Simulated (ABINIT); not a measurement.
**Ca2Sn (Fm-3m): G0W0 with and without spin-orbit coupling**

Wanted: the effect of spin-orbit coupling on the quasiparticle gap of Ca2Sn (Fm-3m).

Program: ABINIT 10.8.3. Level of theory: PBEsol and many-body steps on it, plane waves. Results are calculated unless marked as measured.

## Step 1: Starting point

The structure is cubic, space group Fm-3m (No. 225). The conventional cell has a = 7.561 Å, b = 7.561 Å, c = 7.561 Å, α = 90.00°, β = 90.00°, γ = 90.00°. Ca has 4 Sn at 3.27 Å nearest. Nearest to Sn lie 8 Ca at 3.27 Å. Farther neighbours are not listed.

The cell and positions are those that the Materials Project relaxed with its own functionals (PBE, PBE+U or r2SCAN), kept fixed.

## Step 2: Empty states on the mesh, 2×2×2 mesh, 76 bands

This step: ABINIT 10.8.3; DFT, PBEsol, plane waves, norm-conserving pseudopotentials.

The sums over transitions need many empty states on a uniform mesh; this step solves for them.

run.abi

```
acell 3*1.0 Angstrom
rprim 
  0.000000000000 3.780530860000 3.780530860000
  3.780530860000 0.000000000000 3.780530860000
  3.780530860000 3.780530860000 0.000000000000
ntypat 2
znucl 20 50
natom 3
typat 1 1 2
xred 
  0.750000000000 0.750000000000 0.750000000000
  0.250000000000 0.250000000000 0.250000000000
  0.000000000000 0.000000000000 0.000000000000
pp_dirpath "pseudos"
pseudos "Ca.upf, Sn.upf"
ecut 32
ngkpt 2 2 2
nshiftk 1
shiftk 0 0 0
kptopt 1
chksymbreak 0
iscf -2
irdden 1
istwfk *1
nband 76
nbdbuf 6
tolwfr 1e-09
nstep 60
prtvol 0
indata_prefix "in"
outdata_prefix "out"
tmpdata_prefix "tmp"
```

On the command line:

```
OMP_NUM_THREADS=1 mpirun -n 4 abinit run.abi > log
```

Numbers of over 12 decimals in the logs are rounded to 6 here.

Log:

```text
.Version 10.8.3 of ABINIT. v10.8.2 released Aug 2026.

 Symmetries : space group Fm -3 m (#225); Bravais cF (face-center cubic)
[... echo of the input left out ...]
== DATASET  1 ==================================================================
-   mpi_nproc: 4, omp_nthreads: 1 (-1 if OMP is not activated)
-    --> not optimal distribution: autoparal keyword recommended in input file <--

--- !DatasetInfo
iteration_state: {dtset: 1, }
dimensions: {natom: 3, nkpt: 3, mband: 76, nsppol: 1, nspinor: 1, nspden: 1, mpw: 6346, }
cutoff_energies: {ecut:  32.0, pawecutdg:  -1.0, }
[...]
0.97077    0.97077    0.97077    0.98061    0.98061    0.98061    1.01650    1.02381
   1.02381    1.04306    1.09031    1.09031    1.09031    1.17415    1.17415    1.17415
   1.17981    1.17981    1.17981    1.22236
 prteigrs : prtvol=0 or 1, do not print more k-points.

== END DATASET(S) ==============================================================
================================================================================

 -outvars: echo values of variables after computation  --------
            nband          76
             nkpt           3
          spgroup         225
 [... the other variables as echoed above ...]

 Calculation completed.
```

The job ended after 15 s (4 MPI ranks of Arm Neoverse V2, shared host; peak memory 0.32 GiB).

This step gave:

* gap: 0.6313 eV
* k of the valence top: 0.5, 0, 0
* k of the conduction bottom: 0.5, 0.5, 0
* least direct gap: 0.6953 eV
* k points computed: 3
* lowest point of the top converged band, above the valence top: 28.51 eV

On this mesh the gap is 0.631 eV.

The density comes from a self-consistent run that is not shown.

## Step 3: Screening, 2×2×2 mesh, 70 bands, screening to 98 eV

The RPA dielectric matrix is built and inverted for each q.

This step: RPA screening on PBEsol, plane waves, norm-conserving pseudopotentials.

run.abi, as its differences from that of step 2:

```diff
@@ -21,10 +21,11 @@
 chksymbreak 0
-iscf -2
-irdden 1
 istwfk *1
-nband 76
-nbdbuf 6
-tolwfr 1e-09
-nstep 60
-prtvol 0
+occopt 1
+irdwfk 1
+optdriver 3
+nband 70
+ecuteps 3.6
+inclvkb 0
+awtr 1
+symchi 1
 indata_prefix "in"
```

Log:

```text
.Version 10.8.3 of ABINIT. v10.8.2 released Aug 2026.

 Symmetries : space group Fm -3 m (#225); Bravais cF (face-center cubic)
[... echo of the input left out ...]
== DATASET  1 ==================================================================
-   mpi_nproc: 4, omp_nthreads: 1 (-1 if OMP is not activated)

--- !DatasetInfo
iteration_state: {dtset: 1, }
dimensions: {natom: 3, nkpt: 3, mband: 70, nsppol: 1, nspinor: 1, nspden: 1, mpw: 6346, }
cutoff_energies: {ecut:  32.0, pawecutdg:  -1.0, }
electrons: {nelect:   3.40000000E+01, charge:   0.00000000E+00, occopt:   1.00000000E+00, tsmear:   1.00000000E-02, }

 SCREENING: Calculation of the susceptibility and dielectric matrices

 Based on a program developped by R.W. Godby, V. Olevano, G. Onida, and L. Reining.
 Incorporated in ABINIT by V. Olevano, G.-M. Rignanese, and M. Torrent.
.Using double precision arithmetic ; gwpc =  8

[... cell and pseudopotentials left out ...]
--------------------------------------------------------------------------------

 ==== K-mesh for the wavefunctions ====
 Number of points in the irreducible wedge :     3
[... list of points left out ...]
 Together with 48 symmetry operations and time-reversal symmetry
 yields     8 points in the full Brillouin Zone.

 ==== Q-mesh for the screening function ====
 Number of points in the irreducible wedge :     3
[... list of points left out ...]
 Together with 48 symmetry operations and time-reversal symmetry
 yields     8 points in the full Brillouin Zone.

 setmesh: FFT mesh size selected  =    36x   36x   36
          total number of points  =        46656

 vcoul_init : cutoff-mode = AUXILIARY_FUNCTION
 q-points for optical limit:   1
     1)      0.000010    0.000020    0.000030

- screening: taking advantage of time-reversal symmetry
- Maximum band index for partially occupied states nbvw = 17
- Remaining bands to be divided among processors   nbcw = 53
- Number of bands treated by each node ~13

 Number of electrons calculated from density =   34.0000; Expected =   34.0000
 average of density, n =  0.046622
 r_s =    1.7236
 omega_plasma =   20.8282 [eV]

 calculating chi0 at frequencies [eV] :
  1    0.000000E+00    0.000000E+00
  2    0.000000E+00    2.082824E+01

--------------------------------------------------------------------------------
  q-point number  1        q = ( 0.000000, 0.000000, 0.000000) [r.l.u.]
--------------------------------------------------------------------------------
[... chi0 elements left out ...]
 For q-point:  0.000010 0.000020 0.000030
  dielectric constant =  33.8738
  dielectric constant without local fields =  43.3139

  Average fulfillment of the sum rule on Im[epsilon] for q-point    1 :     47.57  [%]
[... wings left out ...]
  q-point number  2        q = ( 0.500000, 0.000000, 0.000000) [r.l.u.]
--------------------------------------------------------------------------------
[... chi0 elements left out ...]
  Average fulfillment of the sum rule on Im[epsilon] for q-point    2 :     54.45  [%]

 [... 1 further q-points ...]
```

The job ended after 4 s (4 MPI ranks; peak memory 0.65 GiB; 16 s of CPU time).

Numbers from this step:

```
ε∞ with local fields, on this mesh, along the program's q direction : 33.87
the same without local fields                                       : 43.31
plasma frequency                                                    : 20.83 eV
plane waves in the screening matrix                                 : 259
```

Local fields lower ε∞ by 22 %. On a Γ-centred mesh this coarse the value itself is usually too large, while a short band sum pulls it down.

## Step 4: Scalar-relativistic

The self-energy is evaluated for the states that the input lists, and the levels follow from it, in one-shot runs by the linearised quasiparticle equation.

This step: G0W0 on PBEsol, plane waves, norm-conserving pseudopotentials.

run.abi, as its differences from that of step 3:

```diff
@@ -24,8 +24,19 @@
 irdwfk 1
-optdriver 3
+optdriver 4
 nband 70
+gwcalctyp 0
+ecutsigx 32
+symsigma 1
+nkptgw 3
+kptgw 
+  0.5000000000 0.0000000000 0.0000000000
+  0.5000000000 0.5000000000 0.0000000000
+  0.0000000000 0.0000000000 0.0000000000
+bdgw 
+  16 19
+  16 19
+  15 20
 ecuteps 3.6
-inclvkb 0
-awtr 1
-symchi 1
+irdscr 1
+ppmodel 1
 indata_prefix "in"
```

Log:

```text
.Version 10.8.3 of ABINIT. v10.8.2 released Aug 2026.

 Symmetries : space group Fm -3 m (#225); Bravais cF (face-center cubic)
[... echo of the input left out ...]
== DATASET  1 ==================================================================
-   mpi_nproc: 4, omp_nthreads: 1 (-1 if OMP is not activated)

--- !DatasetInfo
iteration_state: {dtset: 1, }
dimensions: {natom: 3, nkpt: 3, mband: 70, nsppol: 1, nspinor: 1, nspden: 1, mpw: 6346, }
cutoff_energies: {ecut:  32.0, pawecutdg:  -1.0, }
electrons: {nelect:   3.40000000E+01, charge:   0.00000000E+00, occopt:   1.00000000E+00, tsmear:   1.00000000E-02, }

 SIGMA: Calculation of the GW corrections

 Based on a program developped by R.W. Godby, V. Olevano, G. Onida, and L. Reining.
 Incorporated in ABINIT by V. Olevano, G.-M. Rignanese, and M. Torrent.
.Using double precision arithmetic ; gwpc =  8

[... cell and pseudopotentials left out ...]
--------------------------------------------------------------------------------

 ==== K-mesh for the wavefunctions ====
 Number of points in the irreducible wedge :     3
[... list of points left out ...]
 Together with 48 symmetry operations and time-reversal symmetry
 yields     8 points in the full Brillouin Zone.

 ==== Q-mesh for screening function ====
 Number of points in the irreducible wedge :     3
[... list of points left out ...]
 Together with 48 symmetry operations and time-reversal symmetry
 yields     8 points in the full Brillouin Zone.

 vcoul_init : cutoff-mode = AUXILIARY_FUNCTION
 q-points for optical limit:   1
     1)      0.000010    0.000020    0.000030
 setmesh: FFT mesh size selected  =    54x   54x   54
          total number of points  =       157464

 Number of electrons calculated from density =   34.0000; Expected =   34.0000
 average of density, n =  0.046622
 r_s =    1.7236
 omega_plasma =   20.8282 [eV]

 === KS Band Gaps ===
  >>>> For spin  1
   Minimum direct gap =   0.6951 [eV], located at k-point      :   0.5000  0.5000  0.0000
   Fundamental gap    =   0.6314 [eV], Top of valence bands at :   0.5000  0.0000  0.0000
                                       Bottom of conduction at :   0.5000  0.5000  0.0000
 SIGMA fundamental parameters:
 PLASMON POLE MODEL  1
 number of plane-waves for SigmaX                 6231
 number of plane-waves for SigmaC and W            259
 number of plane-waves for wavefunctions          6231
 number of bands                                    70
 number of independent spin polarizations            1
 number of spinorial components                      1
 number of k-points in IBZ                           3
 number of q-points in IBZ                           3
 number of symmetry operations                      48
 number of k-points in BZ                            8
 number of q-points in BZ                            8
 number of frequencies for dSigma/dE                 9
 frequency step for dSigma/dE [eV]                0.25
 number of omega for Sigma on real axis              0
 max omega for Sigma on real axis  [eV]           0.00
 zcut for avoiding poles [eV]                     0.10

 EPSILON^-1 parameters (SCR file):
 dimension of the eps^-1 matrix on file            259
 dimension of the eps^-1 matrix used               259
 number of plane-waves for wavefunctions          6231
 number of bands                                    70
 number of q-points in IBZ                           3
 number of frequencies                               2
 number of real frequencies                          1
 number of imag frequencies                          1

 matrix elements of self-energy operator (all in [eV])

 Perturbative Calculation

--- !SelfEnergy_ee
iteration_state: {dtset: 1, }
kpoint     : [   0.500,    0.000,    0.000, ]
spin       : 1
KS_gap     :    2.299
QP_gap     :    3.312
Delta_QP_KS:    1.013
data: !SigmaeeData |
     Band     E0 <VxcDFT>   SigX SigC(E0)      Z dSigC/dE  Sig(E)    E-E0       E
       16   3.441 -10.359 -11.638   1.298   0.774  -0.291 -10.345   0.015   3.456
       17   3.441 -10.359 -11.638   1.298   0.774  -0.291 -10.345   0.015   3.456
       18   5.741 -10.260  -4.940  -3.968   0.760  -0.315  -9.232   1.028   6.768
       19   5.741 -10.260  -4.940  -3.968   0.760  -0.315  -9.232   1.028   6.768

--- !SelfEnergy_ee
iteration_state: {dtset: 1, }
kpoint     : [   0.500,    0.500,    0.000, ]
spin       : 1
KS_gap     :    0.695
QP_gap     :    1.409
Delta_QP_KS:    0.714
data: !SigmaeeData |
     Band     E0 <VxcDFT>   SigX SigC(E0)      Z dSigC/dE  Sig(E)    E-E0       E
       16   3.378  -9.815 -11.513   1.433   0.776  -0.288 -10.021  -0.205   3.172
       17   3.378  -9.815 -11.513   1.433   0.776  -0.288 -10.021  -0.205   3.172
[...]
--- !SelfEnergy_ee
iteration_state: {dtset: 1, }
kpoint     : [   0.000,    0.000,    0.000, ]
spin       : 1
KS_gap     :    1.830
QP_gap     :    2.171
Delta_QP_KS:    0.341
data: !SigmaeeData |
     Band     E0 <VxcDFT>   SigX SigC(E0)      Z dSigC/dE  Sig(E)    E-E0       E
[...]
18   5.065  -8.503  -4.506  -3.429   0.785  -0.274  -8.057   0.446   5.511
       19   5.329 -11.390  -5.593  -4.046   0.760  -0.315 -10.058   1.331   6.661
       20   5.329 -11.390  -5.593  -4.046   0.760  -0.315 -10.058   1.331   6.661

 New Fermi energy :        1.476797E-01 Ha ,    4.018570E+00 eV

 === QP Band Gaps ===
  >>>> For spin  1
   Minimum direct gap =   1.4090 [eV], located at k-point      :   0.5000  0.5000  0.0000
   Fundamental gap    =   1.1252 [eV], Top of valence bands at :   0.5000  0.0000  0.0000
                                       Bottom of conduction at :   0.5000  0.5000  0.0000

== END DATASET(S) ==============================================================
================================================================================

 -outvars: echo values of variables after computation  --------
           etotal      0.0000000000E+00
            nband          70
             nkpt           3
          spgroup         225
 [... the other variables as echoed above ...]

 Calculation completed.
```

Wall time 5.8 s (4 MPI ranks); peak memory 0.82 GiB.

Numbers from this step:

* G0W0 gap on the points computed: 1.125 eV
* starting gap on the mesh: 0.6313 eV
* k of the valence top: 0.5, 0, 0
* k of the conduction bottom: 0.5, 0.5, 0
* Z at the valence top: 0.774
* Z at the conduction bottom: 0.782
* least direct G0W0 gap on the computed points: 1.409 eV

The gap on the mesh goes from 0.63 eV to 1.13 eV, a correction of +0.49 eV.

## Step 5: Empty states on the mesh, 2×2×2 mesh, 154 bands

This step: DFT, PBEsol with spin-orbit coupling, plane waves, norm-conserving pseudopotentials.

run.abi, as its differences from that of step 4:

```diff
@@ -16,2 +16,3 @@
 ecut 32
+nspinor 2
 ngkpt 2 2 2
@@ -21,22 +22,10 @@
 chksymbreak 0
+iscf -2
+irdden 1
 istwfk *1
-occopt 1
-irdwfk 1
-optdriver 4
-nband 70
-gwcalctyp 0
-ecutsigx 32
-symsigma 1
-nkptgw 3
-kptgw 
-  0.5000000000 0.0000000000 0.0000000000
-  0.5000000000 0.5000000000 0.0000000000
-  0.0000000000 0.0000000000 0.0000000000
-bdgw 
-  16 19
-  16 19
-  15 20
-ecuteps 3.6
-irdscr 1
-ppmodel 1
+nband 154
+nbdbuf 14
+tolwfr 1e-09
+nstep 60
+prtvol 0
 indata_prefix "in"
```

Log:

```text
.Version 10.8.3 of ABINIT. v10.8.2 released Aug 2026.

 Symmetries : space group Fm -3 m (#225); Bravais cF (face-center cubic)
[... echo of the input left out ...]
== DATASET  1 ==================================================================
-   mpi_nproc: 4, omp_nthreads: 1 (-1 if OMP is not activated)
-    --> not optimal distribution: autoparal keyword recommended in input file <--

--- !DatasetInfo
iteration_state: {dtset: 1, }
dimensions: {natom: 3, nkpt: 3, mband: 154, nsppol: 1, nspinor: 2, nspden: 1, mpw: 6346, }
cutoff_energies: {ecut:  32.0, pawecutdg:  -1.0, }
[...]
1.09361    1.09361    1.17461    1.17461    1.17461    1.17461    1.17461    1.17461
   1.17954    1.17954    1.18002    1.18002    1.18002    1.18002    1.22256    1.22257
   1.22260    1.22414
 prteigrs : prtvol=0 or 1, do not print more k-points.

== END DATASET(S) ==============================================================
================================================================================

 -outvars: echo values of variables after computation  --------
            nband         154
             nkpt           3
          spgroup         225
 [... the other variables as echoed above ...]

 Calculation completed.
```

Wall time 87 s (4 MPI ranks); peak memory 0.46 GiB.

This step gave:

| Property | Result |
| --- | --- |
| gap | 0.5186 eV |
| k of the valence top | 0.5, 0, 0 |
| k of the conduction bottom | 0.5, 0.5, 0 |
| least direct gap | 0.5935 eV |
| k points computed | 3 |
| lowest point of the top converged band, above the valence top | 28.41 eV |

On this mesh the gap is 0.519 eV.

The density comes from a self-consistent run that is not shown, made with spin-orbit coupling and fully relativistic files.

## Step 6: Screening, 2×2×2 mesh, 140 bands, screening to 98 eV

This step: RPA screening on PBEsol with spin-orbit coupling, plane waves, norm-conserving pseudopotentials.

run.abi, as its differences from that of step 5:

```diff
@@ -22,10 +22,11 @@
 chksymbreak 0
-iscf -2
-irdden 1
 istwfk *1
-nband 154
-nbdbuf 14
-tolwfr 1e-09
-nstep 60
-prtvol 0
+occopt 1
+irdwfk 1
+optdriver 3
+nband 140
+ecuteps 3.6
+inclvkb 0
+awtr 1
+symchi 1
 indata_prefix "in"
```

Log:

```text
.Version 10.8.3 of ABINIT. v10.8.2 released Aug 2026.

 Symmetries : space group Fm -3 m (#225); Bravais cF (face-center cubic)
[... echo of the input left out ...]
== DATASET  1 ==================================================================
-   mpi_nproc: 4, omp_nthreads: 1 (-1 if OMP is not activated)

--- !DatasetInfo
iteration_state: {dtset: 1, }
dimensions: {natom: 3, nkpt: 3, mband: 140, nsppol: 1, nspinor: 2, nspden: 1, mpw: 6346, }
cutoff_energies: {ecut:  32.0, pawecutdg:  -1.0, }
electrons: {nelect:   3.40000000E+01, charge:   0.00000000E+00, occopt:   1.00000000E+00, tsmear:   1.00000000E-02, }

 SCREENING: Calculation of the susceptibility and dielectric matrices

 Based on a program developped by R.W. Godby, V. Olevano, G. Onida, and L. Reining.
 Incorporated in ABINIT by V. Olevano, G.-M. Rignanese, and M. Torrent.
.Using double precision arithmetic ; gwpc =  8

[... cell and pseudopotentials left out ...]
--------------------------------------------------------------------------------

 ==== K-mesh for the wavefunctions ====
 Number of points in the irreducible wedge :     3
[... list of points left out ...]
 Together with 48 symmetry operations and time-reversal symmetry
 yields     8 points in the full Brillouin Zone.

 ==== Q-mesh for the screening function ====
 Number of points in the irreducible wedge :     3
[... list of points left out ...]
 Together with 48 symmetry operations and time-reversal symmetry
 yields     8 points in the full Brillouin Zone.

 setmesh: FFT mesh size selected  =    36x   36x   36
          total number of points  =        46656

 vcoul_init : cutoff-mode = AUXILIARY_FUNCTION
 q-points for optical limit:   1
     1)      0.000010    0.000020    0.000030

- screening: taking advantage of time-reversal symmetry
- Maximum band index for partially occupied states nbvw = 34
- Remaining bands to be divided among processors   nbcw = 106
- Number of bands treated by each node ~26

 Number of electrons calculated from density =   34.0000; Expected =   34.0000
 average of density, n =  0.046622
 r_s =    1.7236
 omega_plasma =   20.8282 [eV]

 calculating chi0 at frequencies [eV] :
  1    0.000000E+00    0.000000E+00
  2    0.000000E+00    2.082824E+01

--------------------------------------------------------------------------------
  q-point number  1        q = ( 0.000000, 0.000000, 0.000000) [r.l.u.]
--------------------------------------------------------------------------------
[... chi0 elements left out ...]
 For q-point:  0.000010 0.000020 0.000030
  dielectric constant =  36.7700
  dielectric constant without local fields =  46.9761

  Average fulfillment of the sum rule on Im[epsilon] for q-point    1 :     47.58  [%]
[... wings left out ...]
  q-point number  2        q = ( 0.500000, 0.000000, 0.000000) [r.l.u.]
--------------------------------------------------------------------------------
[... chi0 elements left out ...]
  Average fulfillment of the sum rule on Im[epsilon] for q-point    2 :     54.39  [%]

 [... 1 further q-points ...]
```

The job ended after 18 s (4 MPI ranks; peak memory 1.5 GiB).

This step gave:

* ε∞ with local fields, on this mesh, along the program's q direction: 36.77
* the same without local fields: 46.98
* plasma frequency: 20.83 eV
* plane waves in the screening matrix: 259

(Part 1 of 2 ends here.)

[Paths, hosts, dates, memory and timing lines, banners, echoed tables and standing remarks are left out of the program output.]

[Logs are printed without paths, hosts, clocks, repeated set-up lines and the standing remarks that a program may print on its own settings, such as how far it seeks lower states.]

[Runs of the session that timed out or met a known fault of the program may be left out.]

[Hosts, paths, dates, database ids (printed as entryN), source tags and the programs' standing remarks are cut or masked in the printed files.]

[G0W0 gaps are taken among the corrected bands and points alone; a level outside them can change the order at an edge.]

[Where the unnamed code stands beside ABINIT at settings called matched, ABINIT's density can come from a denser mesh and the files from another edition; pairs whose starting gaps differed by over 0.03 eV were left out, so agreement reads better than it is.]
